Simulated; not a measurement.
## RbCl (Pm-3m): phonons against volume

Which modes of RbCl drive its thermal expansion? The starting cell is a computed one from a database.

Calculated with an electronic-structure code; DFT LDA, scalar-relativistic, plane waves, PAW.

### Step 1. Set-up

The structure is cubic, space group Pm-3m (No. 221). The conventional cell has a = 3.936 Å, b = 3.936 Å, c = 3.936 Å, α = 90.00°, β = 90.00°, γ = 90.00°. Rb has 8 Cl at 3.41 Å nearest. Cl has 8 Rb at 3.41 Å nearest. Farther neighbours and most contacts between anions are not listed.

### Step 2. A first coarse run

Before spending time, one coarse run tells the gap and the pressure of the starting cell.

Contents of input.yaml:

```yaml
crystal:
  lattice:
    - [3.93597051, 0.0, 0.0]
    - [0.0, 3.93597051, 0.0]
    - [0.0, 0.0, 3.93597051]
  atoms:
    - { symbol: Rb, position: [0.0, 0.0, 0.0] }
    - { symbol: Cl, position: [0.5, 0.5, 0.5] }
kpoints:
  mp_grid: { grid: [4, 4, 4] }
hamiltonian:
  xc: lda
scf:
  occupations: { method: gaussian, width: 0.1 }
output:
  forces: true
  stress: true
  eigenvalues: true
```

Command:

```bash
dft run input.yaml --threads 2 --pin off --max-ram 5120MiB --backend cpu --events-out ev --progress --plain --runs-dir out
```

Numbers of over 12 decimals in the logs are rounded to 6 here.

The log of the run:

```text
Engine: dft, x86_64-unknown-linux-gnu
Pseudopotentials: kind: paw
Pseudopotential: Rb, paw, valence charge 9, recommended cutoff 420 eV (normal), Rb.paw
Pseudopotential: Cl, paw, valence charge 7, recommended cutoff 420 eV (normal), Cl.paw
Functional definition: SPW92
  exchange = slater_x
  correlation = pw_c
Crystal: 2 atoms, lattice volume = 60.976 Å³
Basis set: ecut = 420 eV, 1213 PW (Γ)
Bands: 12, of which v1, the nominal top of the filled ones, is band 8 counted from 1 (7 counted from 0)
Symmetry: 48 space group operations
Space group: Pm-3m (ITA 221), of the structure as read, at distance tolerance 3.9e-5 Å
k-points: 10 of 64
Non-local potential: Rb, projectors of the file, l = 0: 3, l = 1: 2, l = 2: 2
Non-local potential: Cl, projectors of the file, l = 0: 2, l = 1: 2, l = 2: 2
PAW form: soft (Blöchl's): semilocal exchange-correlation on the pseudo side does not see the compensation charge
PAW frozen core: Rb, regenerated for the run's functional, and the local potential with it (the file was generated under x = pbe(κ = 0.804, μ = 0.219515), c = pbe(β = 0.066725))
PAW frozen core: Cl, regenerated for the run's functional, and the local potential with it (the file was generated under x = pbe(κ = 0.804, μ = 0.219515), c = pbe(β = 0.066725))
PAW one-centre angular grid: Rb, 110 points (default); XC on 64 Gauss nodes
PAW one-centre angular grid: Cl, 110 points (default); XC on 64 Gauss nodes
Initial density: superposition of atomic densities (neutral atoms: chi_scale 0, normalization atom), corrected by the library's trained network
Initial wavefunctions: pseudopotential atomic-orbital guess
Functional: x = slater, c = lda
SCF iter   1: F=—  HF=-4218.702278 eV  |F-HF|=—  |Δ(HF+E_count)|=         —  Δρ=5.94e-3  dr2=2.29e-2  ethr=1.77e-3  ⟨swp⟩=7.7  Hψ=826  notcnv=0
preconditioner: auto → none  [insulator: Δε(μ)=4.383 eV  Ē_g=13.578 eV  σ=0.100 eV  W_gap=1.00  n_scr=6 (ndim 8)  ℏωp=17.8 eV  f_vac=0.000  D(μ)=0.00/eV (n_scr^D=0)  ε∞_Penn≈2.7]
SCF iter   2: F=—  HF=-4218.694968 eV  |F-HF|=—  |Δ(HF+E_count)|=   7.31e-3  Δρ=2.65e-3  dr2=2.05e-3  ethr=1.43e-4  ⟨swp⟩=2.2  Hψ=243  notcnv=0
SCF iter   3: F=—  HF=-4218.694519 eV  |F-HF|=—  |Δ(HF+E_count)|=   4.49e-4  Δρ=9.85e-4  dr2=3.57e-4  ethr=1.28e-5  ⟨swp⟩=2.3  Hψ=182  notcnv=0
SCF iter   4: F=—  HF=-4218.694436 eV  |F-HF|=—  |Δ(HF+E_count)|=   8.27e-5  Δρ=6.87e-5  dr2=3.10e-6  ethr=2.23e-6  ⟨swp⟩=2.0  Hψ=155  notcnv=0
SCF iter   5: F=—  HF=-4218.694429 eV  |F-HF|=—  |Δ(HF+E_count)|=   7.43e-6  Δρ=3.17e-5  dr2=1.01e-6  ethr=1.94e-8  ⟨swp⟩=2.0  Hψ=199  notcnv=0
SCF iter   6: F=-4218.694428 eV  HF=-4218.694428 eV  |F-HF|=8.14e-8  |Δ(HF+E_count)|=   3.14e-7  Δρ=1.01e-5  dr2=9.78e-8  ethr=6.25e-10  ⟨swp⟩=4.2  Hψ=629  notcnv=0
SCF 1 converged in 6 iterations: F = -4218.694428 eV  dr2 = 9.78e-8
  greatest PAW one-centre occupation: 0.973 electrons in one spin orbital (limit 2), on the Rb atom at site 0 (counted from 0), in its partial waves of l = 0
SCF converged after 6 iterations
Free energy (F): -4218.694428 eV
Harris-Foulkes:  -4218.694428 eV  (|F-HF|=8.14e-8)
Internal energy: -4218.694428 eV  (E = F + TS)
E sigma→0 (E₀):  -4218.694428 eV
Fermi energy:    4.608045 eV
--- Per-component energies (eV) ---
  E_band       = -91.085340
  E_kinetic    = 354.001325
  E_local      = -717.593853  (includes V_loc(G=0)·N_el)
  E_nonlocal   = 207.411003
  E_hartree    = 180.756269
  E_xc         = -235.376477
  E_vxc        = -258.367792  (∫ρ·V_xc dr)
  E_paw        = -3148.809624  (= ΣΔE_a)
  E_vpaw       = -38.052198  (= ΣTr[D̂ρ^β])
  E_aug_tail   = 0.000098  (compensation charges beyond the density's cutoff)
  E_ewald      = -859.544921
  E_core_change = 0.461751  (= ΣΔE_core)
  E_smearing   = -0.000000  (= −TS)
  E_closure    = 0.000000  (closes the sum)
  Σ components = -4218.694428   (vs F -4218.694428, Δ=0.00e0)
--- Forces (eV/Å), atoms counted from 1 ---
  atom   1  Rb     0.00000000    -0.00000000    -0.00000000
  atom   2  Cl     0.00000000     0.00000000     0.00000000
  max |Σ_I F_I| component: 1.38e-30 eV/Å
--- Stress (GPa, compression-positive) ---
       -2.323352      -0.000000       0.000000
        0.000000      -2.323352      -0.000000
        0.000000       0.000000      -2.323352
  P = ⅓ Tr σ = -2.3234 GPa (-23.234 kbar)
--- Band table (eV; the first three rows and the last of 10) ---
  k-point 0: bands = [... 4 lower, -6.0455, 2.2497, 2.2497, 2.2497, 6.8681, 8.2704, 8.2704, 13.1717]
  k-point 1: bands = [... 4 lower, -6.0086, 1.3910, 2.1929, 2.1929, 8.2171, 8.7621, 9.4946, 12.8687]
  k-point 2: bands = [... 4 lower, -5.9710, 0.7383, 2.1327, 2.1327, 9.6315, 10.1526, 10.3119, 11.8145]
  k-point 9: bands = [... 4 lower, -6.3876, 1.0714, 1.0714, 1.0714, 11.6531, 11.6531, 11.6531, 11.8780]
```

Elapsed: 0.31 s, on 2 threads of AMD EPYC 9R45, shared host; peak memory 0.32 GiB.

A gap read on the k-mesh alone can miss the band edges.

Numbers from this step:

* pressure: -2.323 GPa
* gap on the k-mesh: 4.522 eV
* volume per atom: 30.49 Å³

The start is under -2.3 GPa at this level and looks like an insulator or semiconductor on this mesh.

### Step 3. Relaxation

The vibrations must be taken about the equilibrium of this functional, not about the starting cell, so the structure is relaxed.

input.yaml, the sections that differ from step 2:

```yaml
kpoints:
  mp_grid: { grid: [6, 6, 6] }
scf:
  occupations: { method: gaussian, width: 0.02 }
output:
  forces: true
  stress: true
  eigenvalues: true
  write_density: true
  write_potential: true
  elf: true
  volumetric_format: npy
relax:
  adjacent_minimum: "off"
  f_tol: 0.005
  max_steps: 80
  cell: { stress_tol: 0.05 }
# crystal, hamiltonian: as in step 2
```

The log of the run:

```text
[...]
Crystal: 2 atoms, lattice volume = 60.976 Å³
Basis set: ecut = 420 eV, 1213 PW (Γ)
Bands: 12, of which v1, the nominal top of the filled ones, is band 8 counted from 1 (7 counted from 0)
Symmetry: 48 space group operations
[...]
k-points: 20 of 216
[...]
SCF iter   1: F=—  HF=-4218.703929 eV  |F-HF|=—  |Δ(HF+E_count)|=         —  Δρ=6.25e-3  dr2=2.74e-2  ethr=1.77e-3  ⟨swp⟩=8.4  Hψ=1720  notcnv=0
[...]
SCF iter   6: F=-4218.695969 eV  HF=-4218.695969 eV  |F-HF|=3.40e-10  |Δ(HF+E_count)|=   9.87e-9  Δρ=3.22e-6  dr2=1.62e-9  ethr=1.54e-10  ⟨swp⟩=6.9  Hψ=1462  notcnv=0
SCF 1 converged in 6 iterations: F = -4218.695969 eV  dr2 = 1.62e-9
[...]
relax step   1: F+E_penalty+E_count = -4218.69596886 eV  Δ(F+E_penalty+E_count) = +0.000e0 eV  max|allowed force component| = 2.958e-29 eV/Å  Δτ_max = 0.0000 Å  P = -2.336 GPa  Ω = 60.976 Å³  (6 SCF iters, dr2 threshold 1.00e-7 eV, accepted)
Crystal: 2 atoms, lattice volume = 57.572 Å³
Basis set: ecut = 420 eV, 1141 PW (Γ)
[...]
iter 1 solved again at ethr=1.53e-5 eV; its pass at ethr=3.10e-3 eV (dr2=2.45e-3 eV) is discarded
[...]
SCF iter   5: F=-4218.736158 eV  HF=-4218.736158 eV  |F-HF|=7.89e-9  |Δ(HF+E_count)|=   4.26e-7  Δρ=7.39e-6  dr2=1.64e-8  ethr=1.25e-9  ⟨swp⟩=10.8  Hψ=1948  notcnv=0
SCF 2 converged in 5 iterations: F = -4218.736158 eV  dr2 = 1.64e-8
relax step   2: F+E_penalty+E_count = -4218.73615791 eV  Δ(F+E_penalty+E_count) = -4.019e-2 eV  max|allowed force component| = 4.602e-31 eV/Å  Δτ_max = 0.0000 Å  P = -1.380 GPa  Ω = 57.572 Å³  energy of the carried Pulay correction = +4.724e-5 eV  (5 SCF iters, dr2 threshold 2.00e-7 eV, accepted)
Crystal: 2 atoms, lattice volume = 53.282 Å³
Basis set: ecut = 420 eV, 1021 PW (Γ)
[...]
SCF iter   6: F=-4218.750104 eV  HF=-4218.750104 eV  |F-HF|=2.39e-9  |Δ(HF+E_count)|=   1.20e-7  Δρ=3.24e-6  dr2=4.80e-9  ethr=1.25e-9  ⟨swp⟩=9.9  Hψ=1792  notcnv=0
SCF 3 converged in 6 iterations: F = -4218.750104 eV  dr2 = 4.80e-9
relax step   3: F+E_penalty+E_count = -4218.75010351 eV  Δ(F+E_penalty+E_count) = -1.395e-2 eV  max|allowed force component| = 6.796e-30 eV/Å  Δτ_max = 0.0000 Å  P = +0.493 GPa  Ω = 53.282 Å³  energy of the carried Pulay correction = +1.108e-4 eV  (6 SCF iters, dr2 threshold 2.00e-7 eV, accepted)
[...]
relax step   4: F+E_penalty+E_count = -4218.75151748 eV  Δ(F+E_penalty+E_count) = -1.414e-3 eV  max|allowed force component| = 1.906e-30 eV/Å  Δτ_max = 0.0000 Å  P = +0.008 GPa  Ω = 54.211 Å³  energy of the carried Pulay correction = +9.662e-5 eV  (4 SCF iters, dr2 threshold 2.00e-7 eV, accepted)
[...]
SCF iter   5: F=-4218.751426 eV  HF=-4218.751426 eV  |F-HF|=9.09e-13  |Δ(HF+E_count)|=  1.55e-11  Δρ=1.29e-7  dr2=2.82e-12  ethr=1.00e-12  ⟨swp⟩=6.1  Hψ=1046  notcnv=0
SCF 5 converged in 5 iterations: F = -4218.751426 eV  dr2 = 2.82e-12
relax step   5: F+E_penalty+E_count = -4218.75142555 eV  Δ(F+E_penalty+E_count) = +9.192e-5 eV  max|allowed force component| = 5.095e-31 eV/Å  Δτ_max = 0.0000 Å  P = +0.008 GPa  Ω = 54.211 Å³  stress off target by 7.74e-3 GPa  SCF on the basis re-selected at this cell (its energy is not comparable with the rows above)  (5 SCF iters)
basis re-selected at this cell: Δ(F+E_penalty+E_count) = +9.192e-5 eV, ΔP = -0.000 GPa vs the last step (what re-selecting the basis moved, of the pressure what is left beyond the Pulay correction that the steps carried, after the strain that the cell walked since its last selection, with what the two solves' SCF thresholds leave and, on support functions, any second-order correction that the steps lacked; it is no m [...]
SCF converged after 5 iterations
Free energy (F): -4218.751426 eV
[...]
Internal energy: -4218.751426 eV  (E = F + TS)
E sigma→0 (E₀):  -4218.751426 eV
Fermi energy:    5.924957 eV
[...]
--- Stress (GPa, compression-positive) ---
        0.007743       0.000000       0.000000
        0.000000       0.007743       0.000000
        0.000000       0.000000       0.007743
  P = ⅓ Tr σ = 0.0077 GPa (0.077 kbar)
--- Band table (eV; the first three rows and the last of 20) ---
  k-point 0: bands = [... 4 lower, -4.7975, 3.3015, 3.3015, 3.3015, 8.4765, 9.1777, 9.1777, 14.5799]
  k-point 1: bands = [... 4 lower, -4.7694, 2.7377, 3.2538, 3.2538, 9.2266, 9.4251, 9.9217, 14.4002]
  k-point 2: bands = [... 4 lower, -4.7122, 1.8569, 3.1542, 3.1542, 10.1132, 10.7764, 11.4639, 13.9687]
  k-point 19: bands = [... 4 lower, -5.2562, 1.8056, 1.8056, 1.8056, 13.2524, 13.2524, 13.2524, 13.5354]
--- Relaxed structure (4 steps of the walk, 4 accepted, 1 SCFs on fresh bases) ---
  F+E_penalty+E_count = -4218.75142555 eV   max|allowed force component| = 5.095e-31 eV/Å   (the final SCF, on the basis selected at the relaxed cell)
  cell:  # Å, volume = 54.2112 Å³
    - [3.784684, 0, 0]
    - [0, 3.784684, 0]
    - [0, 0, 3.784684]
  atoms:
    - { symbol: Rb, position: [0, 0, 0] }
    - { symbol: Cl, position: [0.5, 0.5, 0.5] }
```

The job ended after 2.2 s (2 threads; peak memory 0.34 GiB; 2.5 s of CPU time).

Step by step:

```
step  energy less that of the first step (eV)  largest force component (eV/Å)  pressure (GPa)  volume (Å³)
   1                                   0.0000                          0.0000           -2.34        60.98
   2                                  -0.0402                          0.0000           -1.38        57.57
   3                                  -0.0541                          0.0000            0.49        53.28
   4                                  -0.0555                          0.0000            0.01        54.21
  5*                                  -0.0555                          0.0000            0.01        54.21
```

Relaxation steps marked * repeat the geometry before them on a plane-wave basis chosen anew for their cell, so energy and pressure can jump there.

The run keeps the 48 symmetry operations that it works with, so distortions that break them were not tested.

```
conventional cell, symmetrised  before  after   change
                         a (Å)   3.936  3.785   -3.8 %
                         b (Å)   3.936  3.785   -3.8 %
                         c (Å)   3.936  3.785   -3.8 %
              volume (Å³/atom)   30.49  27.11  -11.1 %
```

Final coordinates:

```
Rb Cl
1.0
     3.78468    0.00000    0.00000
     0.00000    3.78468    0.00000
     0.00000    0.00000    3.78468
Rb Cl
1 1
Direct
  0.00000 0.00000 0.00000
  0.50000 0.50000 0.50000
```

Numbers from this step:

```yaml
pressure: 0.007743 GPa
gap_on_the_k_mesh: 5.103 eV
volume_per_atom: 27.11 Å³
```

Electrostatic potential energy in the ac plane at fractional y = 0.500, with atoms of Cl within 0.2 Å of it. With pseudopotentials it is smooth inside the atoms' cores, unlike the true potential.

Ten even steps from '0' (-48 eV) to '9' (10 eV), each cell a mean:
```
99999999999999
99999999999999
99999999999999
99999877789999
99998632468999
99997300147999
99986100027999
99996200037999
99998521368999
99999866789999
99999998999999
99999999999999
99999999999999
99999999999999
```
Columns run along a (3.8 Å; values clipped at the 3rd and 97th percentile), rows up along c (3.8 Å). Atoms in or near the plane, at fractional coordinates: Cl at (0.50, 0.50).

ELF in the ac plane at fractional y = 0.500, with atoms of Cl within 0.2 Å of it. It is the smooth field of the valence electrons, not physical close to the nuclei.

Values, 14 rows by 14 columns, each cell a mean:
```
0.01 0.01 0.01 0.03 0.06 0.11 0.14 0.15 0.13 0.09 0.05 0.02 0.01 0.01
0.01 0.01 0.03 0.11 0.25 0.39 0.48 0.50 0.46 0.36 0.21 0.07 0.02 0.01
0.01 0.03 0.10 0.33 0.56 0.70 0.76 0.77 0.75 0.68 0.52 0.24 0.07 0.02
0.02 0.07 0.28 0.62 0.78 0.84 0.86 0.86 0.86 0.83 0.75 0.52 0.21 0.05
0.04 0.13 0.45 0.75 0.84 0.86 0.84 0.83 0.85 0.86 0.83 0.68 0.36 0.09
0.05 0.19 0.55 0.80 0.86 0.83 0.68 0.59 0.74 0.85 0.86 0.75 0.46 0.13
0.05 0.21 0.59 0.82 0.86 0.79 0.49 0.31 0.59 0.83 0.86 0.77 0.50 0.15
0.05 0.20 0.57 0.81 0.86 0.82 0.61 0.49 0.68 0.84 0.86 0.76 0.48 0.14
0.04 0.15 0.49 0.77 0.85 0.86 0.82 0.79 0.83 0.86 0.84 0.70 0.39 0.11
0.03 0.09 0.32 0.65 0.79 0.85 0.86 0.86 0.86 0.84 0.78 0.56 0.25 0.06
0.02 0.04 0.15 0.43 0.65 0.77 0.81 0.82 0.80 0.75 0.62 0.33 0.11 0.03
0.01 0.02 0.04 0.15 0.32 0.49 0.57 0.59 0.55 0.45 0.28 0.10 0.03 0.01
0.01 0.01 0.02 0.04 0.09 0.15 0.20 0.21 0.19 0.13 0.07 0.03 0.01 0.01
0.01 0.01 0.01 0.02 0.03 0.04 0.05 0.05 0.05 0.04 0.02 0.01 0.01 0.01
```
Columns run along a (3.8 Å), rows up along c (3.8 Å). Atoms in or near the plane, at fractional coordinates: Cl at (0.50, 0.50).

Valence density in the ac plane at fractional y = 0.500, with atoms of Cl within 0.2 Å of it. It is the smooth field of the valence electrons, not physical close to the nuclei.

Ten even steps from '0' (0.0 e/Å³) to '9' (1.7 e/Å³), each cell a mean:
```
00000000000000
00000000000000
00000111110000
00001355421000
00013699852100
00025987984100
00026951795100
00025975895100
00014799963100
00012456531000
00001122210000
00000000000000
00000000000000
00000000000000
```
Columns run along a (3.8 Å), rows up along c (3.8 Å). Atoms in or near the plane, at fractional coordinates: Cl at (0.50, 0.50).

The relaxation ends with a pressure of 0.01 GPa.

(Part 1 of 5 ends here.)

[Logs are printed without paths, hosts, clocks, repeated set-up lines and the standing remarks that a program may print on its own settings, such as how far it seeks lower states.]

[Hosts, paths, dates, database ids (printed as entryN), source tags and the programs' standing remarks are cut or masked in the printed files.]

[A step with changed settings may run another functional than the one named; its input shows which.]

[Of the runs on displaced cells, only some may be shown.]
